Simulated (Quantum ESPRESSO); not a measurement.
# Bands by layer and vacuum level of bilayer T-PtS2, part 2 of 2

How far below the vacuum do the levels of bilayer T-PtS2 lie, and where along the normal do they sit?

Quantum ESPRESSO 7.5; DFT, PBEsol, plane waves, ultrasoft GBRV pseudopotentials, scalar-relativistic (the session's first sound run).

So far, gap on the k-mesh (eV): step 2 (relaxation) 0.976; step 3 (self-consistent run) 0.657.

## Step 6: With spin–orbit coupling: self-consistent run

This step: DFT, PBEsol, plane waves, norm-conserving PseudoDojo pseudopotentials, with spin-orbit coupling (Quantum ESPRESSO 7.5).

Spin–orbit coupling splits and shifts levels of heavy atoms, so the bands are solved again with spinors.

scf.in

```
&control
  calculation = 'scf'
  prefix = 'pes'
  outdir = './tmp'
  pseudo_dir = './pp'
  tprnfor = .true.
/
&system
  ibrav = 0
  nat = 6
  ntyp = 2
  ecutwfc = 84.0
  ecutrho = 336.0
  occupations = 'smearing'
  nbnd = 76
  smearing = 'fd'
  degauss = 0.00147
  noncolin = .true.
  lspinorb = .true.
/
&electrons
  conv_thr = 3.6e-08
  mixing_beta = 0.3
  electron_maxstep = 120
  mixing_mode = 'local-TF'
/
ATOMIC_SPECIES
S 32.0600 S.upf
Pt 195.0840 Pt.upf
CELL_PARAMETERS angstrom
 3.543200190 0.000000000 0.000000000
 -1.771600100 3.068499950 0.000000000
 0.000000000 0.000000000 22.326416590
ATOMIC_POSITIONS crystal
S 0.333333330 0.666666670 0.653988250
Pt 0.000000000 0.000000000 0.599279930
S 0.666666670 0.333333330 0.546079190
S 0.333333330 0.666666670 0.453920810
Pt 0.000000000 0.000000000 0.400720070
S 0.666666670 0.333333330 0.346011750
K_POINTS automatic
12 12 1 0 0 0
```

The run is started by

```
OMP_NUM_THREADS=1 mpirun -n 4 pw.x -nk 4 -in scf.in > scf.out
```

The job ended after 3.2 min (4 MPI ranks of AMD EPYC 9R45, shared host; 13 min of CPU time).

This step gave:

```yaml
free_energy: -8318.9272 eV
fermi_energy: 2.454 eV
gap_on_the_k_mesh: 0.7018 eV
```

## Step 7: With spin–orbit coupling: planar potential

pp.in

```
&inputpp
  prefix = 'pes'
  outdir = './tmp'
  filplot = 'v.dat'
  plot_num = 11
/
```

average.in

```
1
v.dat
1.0
400
3
3.779
```

The run is started by

```
OMP_NUM_THREADS=1 pp.x -in pp.in > pp.out
OMP_NUM_THREADS=1 average.x < average.in > average.out
```

The job ended after 2.2 s (1 MPI rank).

This step gave:

| Property | Result |
| --- | --- |
| upper vacuum level less the lowest empty level (Kohn–Sham affinity) | 4.761 eV |

The planar mean, electrostatic potential oscillates, so the rows of the table below give means over windows of 1.48 Å about each position, cut where the curve ends. Its maxima inside the range that stand out by 2 % of the span (Å: eV): 8.2: -9.45, 9.7: -10.2, 11.2: 1.91, 12.7: -10.2, 14.1: -9.45. Its minima: 7.8: -11.7, 8.9: -24.1, 10.0: -12.0, 12.3: -12.0, 13.4: -24.1, 14.5: -11.7.

From the valence-band maximum. Table of planar mean, electrostatic potential by z; means over each step:

z (Å), planar mean, electrostatic potential (eV) and a bar from the least value:
```
     0.74        5.4 ##############################
     2.22        5.4 ##############################
     3.70        5.4 ##############################
     5.18        5.3 ##############################
     6.66        2.3 #########################
     8.14      -12.9 ###
     9.62      -14.6 
    11.10       -1.5 ####################
    12.58      -13.3 ##
    14.06      -14.2 #
    15.54        1.1 ########################
    17.02        5.3 ##############################
    18.50        5.4 ##############################
    19.98        5.4 ##############################
    21.46        5.4 ##############################
```

## Step 8: With spin–orbit coupling

The bands are solved at chosen points on the fixed potential.

bands.in

```
&control
  calculation = 'bands'
  prefix = 'pes'
  outdir = './tmp'
  pseudo_dir = './pp'
  verbosity = 'high'
/
&system
  ibrav = 0
  nat = 6
  ntyp = 2
  ecutwfc = 84.0
  ecutrho = 336.0
  occupations = 'smearing'
  nbnd = 76
  smearing = 'fd'
  degauss = 0.00147
  noncolin = .true.
  lspinorb = .true.
/
&electrons
  conv_thr = 3.6e-08
  mixing_beta = 0.3
  electron_maxstep = 120
  mixing_mode = 'local-TF'
  diago_full_acc = .true.
/
ATOMIC_SPECIES
S 32.0600 S.upf
Pt 195.0840 Pt.upf
CELL_PARAMETERS angstrom
 3.543200190 0.000000000 0.000000000
 -1.771600100 3.068499950 0.000000000
 0.000000000 0.000000000 22.326416590
ATOMIC_POSITIONS crystal
S 0.333333330 0.666666670 0.653988250
Pt 0.000000000 0.000000000 0.599279930
S 0.666666670 0.333333330 0.546079190
S 0.333333330 0.666666670 0.453920810
Pt 0.000000000 0.000000000 0.400720070
S 0.666666670 0.333333330 0.346011750
K_POINTS crystal
61
 0.33333333 0.33333333 0.00000000 1
 0.31666667 0.31666667 0.00000000 1
 0.30000000 0.30000000 0.00000000 1
 0.28333333 0.28333333 0.00000000 1
 0.26666667 0.26666667 0.00000000 1
 0.25000000 0.25000000 0.00000000 1
 ! [... 53 more points ...]
 0.34166667 0.31666667 0.00000000 1
 0.33333333 0.33333333 0.00000000 1
```

The run is started by

```
OMP_NUM_THREADS=1 mpirun -n 4 pw.x -nk 4 -in bands.in > bands.out
```

The job ended after 7.9 min (4 MPI ranks; 32 min of CPU time).

This step gave:

* gap on the path: 0.5979 eV
* least direct gap on the path: 1.055 eV
* valence top on path: 0.0082 eV

Electronic bands along the path, in eV, zero at the valence-band maximum; v1 is the highest filled band, c1 the lowest empty one:

| point | v4 | v3 | v2 | v1 | c1 | c2 | c3 | c4 |
| --- | --- | --- | --- | --- | --- | --- | --- | --- |
| K | -1.74 | -1.74 | -1.55 | -1.55 | 0.73 | 0.73 | 0.90 | 0.90 |
| halfway | -1.18 | -1.18 | -0.74 | -0.74 | 0.80 | 0.80 | 1.19 | 1.19 |
| Γ | -1.19 | -1.19 | -0.19 | -0.19 | 1.67 | 1.67 | 1.93 | 1.93 |
| halfway | -1.17 | -1.17 | -0.69 | -0.69 | 0.70 | 0.70 | 1.29 | 1.29 |
| M | -2.50 | -2.50 | -1.65 | -1.65 | 1.46 | 1.46 | 1.52 | 1.52 |
| halfway | -1.84 | -1.84 | -1.44 | -1.44 | 1.13 | 1.13 | 1.34 | 1.34 |
| K | -1.74 | -1.74 | -1.55 | -1.55 | 0.73 | 0.73 | 0.90 | 0.90 |

On this path the gap is indirect, 0.60 eV, with the valence top between Γ and M and the conduction bottom between K and Γ. The least direct gap is 1.05 eV.

## Step 9: What came out

| Property | Result |
| --- | --- |
| ionisation potential | 5.36 eV |
| electron affinity (Kohn–Sham) | 4.80 eV |

The valence top of bilayer T-PtS2 lies 5.36 eV below the vacuum and the lowest empty level 4.80 eV without spin–orbit coupling (5.36 and 4.76 eV with it). The gap on the path is indirect, between two points on the line from K to Γ; with spin–orbit coupling it is indirect, from a point between Γ and M to a point between K and Γ, 0.60 eV. The in-plane lattice is the parent's, not this functional's own, and band edges are sensitive to such strain. Where the k-mesh misses a band edge that the path finds, ionisation potential and affinity are moved to the path's edges (steps: bands potential and soc potential). The affinity uses the Kohn–Sham gap, which is too small, so the true affinity is lower and the true ionisation potential usually higher.

[Logs are printed without paths, hosts, clocks, repeated set-up lines and the standing remarks that a program may print on its own settings, such as how far it seeks lower states.]

[Hosts, paths, dates, database ids (printed as entryN), source tags and the programs' standing remarks are cut or masked in the printed files.]

[Maps of the electrostatic potential energy from the unnamed code leave out the sawtooth potential of an applied field or a dipole correction, so their vacuum need not be flat; work functions include it.]
